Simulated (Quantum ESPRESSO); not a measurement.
# Magnetic state of CaSi3Ir from several starts

Wanted: the moments of CaSi3Ir and the energy of each order that was tried.

Calculated with Quantum ESPRESSO 7.5; PBEsol; plane waves with GBRV 1.5 PBEsol potentials, no spin-orbit coupling.

### Step 1. Set-up

The structure is tetragonal, space group I4mm (No. 107). The conventional cell has a = 4.189 Å, b = 4.189 Å, c = 9.887 Å, α = 90.00°, β = 90.00°, γ = 90.00°. Ca has 12 Si at 3.10 to 3.31 Å and 4 Ir at 3.30 Å nearest. Nearest to Si lie 1 Ir at 2.35 Å and 4 Si at 2.57 Å and 4 Ca at 3.10 Å. Nearest to Si lie 2 Ir at 2.37 Å and 6 Si at 2.57 to 2.96 Å and 4 Ca at 3.17 to 3.31 Å. Nearest to Ir lie 5 Si at 2.35 to 2.37 Å and 4 Ca at 3.30 Å. Farther neighbours are not listed.

As a file:

```cif
data_structure
_symmetry_space_group_name_H-M 'P 1'
_symmetry_Int_Tables_number 1
_cell_length_a 5.7628
_cell_length_b 5.7628
_cell_length_c 5.7628
_cell_angle_alpha 137.375
_cell_angle_beta 137.375
_cell_angle_gamma 61.861
_cell_volume 86.74
loop_
_atom_site_label
_atom_site_type_symbol
_atom_site_fract_x
_atom_site_fract_y
_atom_site_fract_z
_atom_site_occupancy
Ca1 Ca 0.99997 0.99997 0.00000 1
Si2 Si 0.40895 0.40895 0.00000 1
Si3 Si 0.25904 0.75904 0.50000 1
Si4 Si 0.75904 0.25904 0.50000 1
Ir5 Ir 0.64712 0.64712 0.00000 1
```

The cell comes from Materials Project 2023-11-01, a database of computed structures, and need not be the stable phase.

### Step 2. Run 1 (ferro +)

The signs are those of the starting moments on the seeded atoms, the atoms that are given a moment.

Input file pw.in:

```
&CONTROL
  calculation = 'scf'
  prefix = 'pwscf'
  outdir = './tmp'
  pseudo_dir = './pseudo'
  disk_io = 'nowf'
/
&SYSTEM
  ibrav = 0
  celldm(1) = 8
  nat = 5
  ntyp = 3
  ecutwfc = 40
  ecutrho = 280
  nbnd = 28
  occupations = 'smearing'
  smearing = 'fd'
  degauss = 0.00734986
  nspin = 2
  starting_magnetization(1) = 0
  starting_magnetization(2) = 0
  starting_magnetization(3) = 0.0667
/
&ELECTRONS
  conv_thr = 1d-08
  electron_maxstep = 150
  mixing_beta = 0.3
/
ATOMIC_SPECIES
Ca     40.0780 ca_pbesol_v1.uspp.F.UPF
Si     28.0850 si_pbesol_v1.uspp.F.UPF
Ir    192.2170 ir_pbesol_v1.2.uspp.F.UPF
CELL_PARAMETERS alat
  -0.4947547005156    0.4947547005156    1.1676812460340
   0.4947547005156   -0.4947547005156    1.1676812460340
   0.4947547005156    0.4947547005156   -1.1676812460340
ATOMIC_POSITIONS crystal
Ca      0.9999746500    0.9999746500    0.0000000000
Si      0.4089519400    0.4089519400    0.0000000000
Si      0.2590425900    0.7590425900    0.5000000000
Si      0.7590425900    0.2590425900    0.5000000000
Ir      0.6471182400    0.6471182400    0.0000000000
K_POINTS automatic
12 12 12 0 0 0
```

On the command line:

```bash
OMP_NUM_THREADS=1 mpirun -n 4 pw.x -nk 4 -in pw.in > pw.out
```

The program printed:

```text
Program PWSCF v.7.5 starts

     Message from routine setup:
     using ibrav=0 with symmetry is DISCOURAGED, use correct ibrav instead

     K-points division:     npool     =       4
     Subspace diagonalization in iterative solution of the eigenvalue problem:

     G-vector sticks info
     --------------------
     sticks:   dense  smooth     PW     G-vecs:    dense   smooth      PW
     Sum        2321    1327    459                46241    20021    4151

     Using Slab Decomposition

     bravais-lattice index     =            0
     lattice parameter (alat)  =       8.0000  a.u.
     unit-cell volume          =     585.3749 (a.u.)^3
     number of atoms/cell      =            5
     number of atomic types    =            3
     number of electrons       =        37.00
     number of Kohn-Sham states=           28
     kinetic-energy cutoff     =      40.0000  Ry
     charge density cutoff     =     280.0000  Ry
     scf convergence threshold =      1.0E-08
     mixing beta               =       0.3000
     number of iterations used =            8  plain     mixing
     Exchange-correlation= SLA  PW   PSX  PSC
                           (   1   4  10   8   0   0   0)

     celldm(1)=   8.000000  celldm(2)=   0.000000  celldm(3)=   0.000000
     celldm(4)=   0.000000  celldm(5)=   0.000000  celldm(6)=   0.000000

     crystal axes: (cart. coord. in units of alat)
               a(1) = (  -0.494755   0.494755   1.167681 )
               a(2) = (   0.494755  -0.494755   1.167681 )
               a(3) = (   0.494755   0.494755  -1.167681 )

     reciprocal axes: (cart. coord. in units 2 pi/alat)
               b(1) = (  0.000000  1.010602  0.428199 )
               b(2) = (  1.010602  0.000000  0.428199 )
               b(3) = (  1.010602  1.010602  0.000000 )

     PseudoPot. # 1 for Ca read from file:
     ca_pbesol_v1.uspp.F.UPF
     Pseudo is Ultrasoft + core correction, Zval = 10.0
     Generated by new atomic code, or converted to UPF format
     Using radial grid of  845 points,  6 beta functions with:
                l(1) =   0
                l(2) =   0
                l(3) =   1
                l(4) =   1
                l(5) =   2
                l(6) =   2
     Q(r) pseudized with  8 coefficients,  rinner =    1.500   1.500   1.500
                                                       1.500   1.500

     PseudoPot. # 2 for Si read from file:
     si_pbesol_v1.uspp.F.UPF
     Pseudo is Ultrasoft + core correction, Zval =  4.0
     Generated by new atomic code, or converted to UPF format
     Using radial grid of  899 points,  6 beta functions with:
                l(1) =   0
                l(2) =   0
                l(3) =   1
                l(4) =   1
                l(5) =   2
                l(6) =   2
     Q(r) pseudized with  8 coefficients,  rinner =    0.900   0.900   0.900
                                                       0.900   0.900

     PseudoPot. # 3 for Ir read from file:
     ir_pbesol_v1.2.uspp.F.UPF
     Pseudo is Ultrasoft + core correction, Zval = 15.0
     Generated by new atomic code, or converted to UPF format
     Using radial grid of  983 points,  7 beta functions with:
                l(1) =   0
                l(2) =   0
                l(3) =   1
                l(4) =   1
                l(5) =   1
                l(6) =   2
                l(7) =   2
     Q(r) pseudized with  8 coefficients,  rinner =    1.400   1.400   1.400
                                                       1.400   1.400

     atomic species   valence    mass     pseudopotential
     Ca               10.00    40.07800     Ca( 1.00)
     Si                4.00    28.08500     Si( 1.00)
     Ir               15.00   192.21700     Ir( 1.00)

     Starting magnetic structure
     atomic species   magnetization
     Ca              0.000
     Si              0.000
     Ir              0.067

      8 Sym. Ops. (no inversion) found

   Cartesian axes

     site n.     atom                  positions (alat units)
         1        Ca     tau(   1) = (  -0.0000000  -0.0000000   2.3353033  )
         2        Si     tau(   2) = (  -0.0000000  -0.0000000   0.9550510  )
         3        Si     tau(   3) = (   0.4947547   0.0000000   0.6049583  )
         4        Si     tau(   4) = (   0.0000000   0.4947547   0.6049583  )
         5        Ir     tau(   5) = (   0.0000000   0.0000000   1.5112557  )

     number of k points=   163  Fermi-Dirac smearing, width (Ry)=  0.0073

     Number of k-points >= 100: set verbosity='high' to print them.

     Dense  grid:    46241 G-vectors     FFT dimensions: (  60,  60,  60)

     Smooth grid:    20021 G-vectors     FFT dimensions: (  45,  45,  45)

     Generating pointlists ...
     new r_m :   0.3016 (alat units)  2.4132 (a.u.) for type    1
     new r_m :   0.2294 (alat units)  1.8355 (a.u.) for type    2
     new r_m :   0.2294 (alat units)  1.8355 (a.u.) for type    3

     Initial potential from superposition of free atoms

     starting charge      36.4929, renormalised to      37.0000

     negative rho (up, down):  1.928E-01 1.685E-01
     Starting wfcs are   34 randomized atomic wfcs

     Self-consistent Calculation

     iteration #  1     ecut=    40.00 Ry     beta= 0.30
     Davidson diagonalization with overlap
     ethr =  1.00E-02,  avg # of iterations =  3.5

     negative rho (up, down):  1.731E-01 1.535E-01

     total energy              =    -284.88150781 Ry
     estimated scf accuracy    <       1.94454771 Ry

     total magnetization       =     0.25 Bohr mag/cell
     absolute magnetization    =     0.39 Bohr mag/cell

     iteration #  2     ecut=    40.00 Ry     beta= 0.30
     Davidson diagonalization with overlap
     ethr =  5.26E-03,  avg # of iterations =  2.0

     negative rho (up, down):  1.729E-01 1.561E-01

     total energy              =    -285.36260854 Ry
     estimated scf accuracy    <       0.80743519 Ry

     total magnetization       =     0.07 Bohr mag/cell
     absolute magnetization    =     0.15 Bohr mag/cell

     iteration #  3     ecut=    40.00 Ry     beta= 0.30
     Davidson diagonalization with overlap
     ethr =  2.18E-03,  avg # of iterations =  1.0

     negative rho (up, down):  1.641E-01 1.545E-01

     total energy              =    -285.42573924 Ry
     estimated scf accuracy    <       0.05042065 Ry

     total magnetization       =     0.08 Bohr mag/cell
     absolute magnetization    =     0.18 Bohr mag/cell

     [... further iterations left out ...]

     iteration #  9     ecut=    40.00 Ry     beta= 0.30
     Davidson diagonalization with overlap
     ethr =  2.50E-08,  avg # of iterations =  4.2

     negative rho (up, down):  1.565E-01 1.564E-01

     total energy              =    -285.43832536 Ry
     estimated scf accuracy    <       0.00002622 Ry

     total magnetization       =    -0.00 Bohr mag/cell
     absolute magnetization    =     0.00 Bohr mag/cell

     iteration # 10     ecut=    40.00 Ry     beta= 0.30
     Davidson diagonalization with overlap
     ethr =  2.50E-08,  avg # of iterations =  2.0

     negative rho (up, down):  1.564E-01 1.564E-01

     total energy              =    -285.43833037 Ry
     estimated scf accuracy    <       0.00000087 Ry

     total magnetization       =    -0.00 Bohr mag/cell
     absolute magnetization    =     0.00 Bohr mag/cell

     iteration # 11     ecut=    40.00 Ry     beta= 0.30
     Davidson diagonalization with overlap
     ethr =  2.35E-09,  avg # of iterations =  1.5

     negative rho (up, down):  1.564E-01 1.564E-01

     total energy              =    -285.43833039 Ry
     estimated scf accuracy    <       0.00000031 Ry

     total magnetization       =    -0.00 Bohr mag/cell
     absolute magnetization    =     0.00 Bohr mag/cell

     iteration # 12     ecut=    40.00 Ry     beta= 0.30
     Davidson diagonalization with overlap
     ethr =  8.36E-10,  avg # of iterations =  1.7

     negative rho (up, down):  1.564E-01 1.564E-01

     Magnetic moment per site  (integrated on atomic sphere of radius R)
     atom   1 (R=0.302)  charge=  8.5354  magn= -0.0000
     atom   2 (R=0.229)  charge=  1.8073  magn= -0.0001
     atom   3 (R=0.229)  charge=  1.7949  magn= -0.0000
     atom   4 (R=0.229)  charge=  1.7949  magn= -0.0000
     atom   5 (R=0.229)  charge= 11.5867  magn=  0.0002

     End of self-consistent calculation

     Number of k-points >= 100: set verbosity='high' to print the bands.

     the Fermi energy is    11.3350 ev

!    total energy              =    -285.43833047 Ry
     estimated scf accuracy    <          6.4E-09 Ry
     smearing contrib. (-TS)   =      -0.00436034 Ry
     internal energy E=F+TS    =    -285.43397013 Ry

     The total energy is F=E-TS. E is the sum of the following terms:
     one-electron contribution =     -82.25807851 Ry
     hartree contribution      =      59.12768036 Ry
     xc contribution           =     -75.03914617 Ry
     ewald contribution        =    -187.26442581 Ry

     total magnetization       =    -0.00 Bohr mag/cell
     absolute magnetization    =     0.00 Bohr mag/cell

     convergence has been achieved in  12 iterations

=------------------------------------------------------------------------------=
   JOB DONE.
=------------------------------------------------------------------------------=
```

Wall time 4.7 min (4 MPI ranks of Intel Xeon at 2.70GHz, shared host); peak memory 0.91 GiB; 19 min of CPU time.

Spin moment in the atom's sphere by atom:

```
atom  spin moment in the atom's sphere (μB)
 Ca1                                 0.0000
 Si2                                -0.0001
 Si3                                 0.0000
 Si4                                 0.0000
 Ir5                                 0.0002
```

This step gave:

| Item | Value |
| --- | --- |
| smearing term TS | 0.05933 eV |
| magnetization | 0 μB |
| absolute magnetization | 0 μB |
| final state | non-magnetic |

(Continued in part 2 of 2.)

[Logs and program files are shortened in this print: banners, set-up blocks, solver, clock and traceback lines can be left out without a mark of their own.]

[Logs are printed without paths, hosts, clocks, repeated set-up lines and the standing remarks that a program may print on its own settings, such as how far it seeks lower states.]

[Hosts, paths, dates, database ids (printed as entryN), source tags and the programs' standing remarks are cut or masked in the printed files.]

[Where a cell is said to come from a database of computed structures, the database is the Materials Project.]
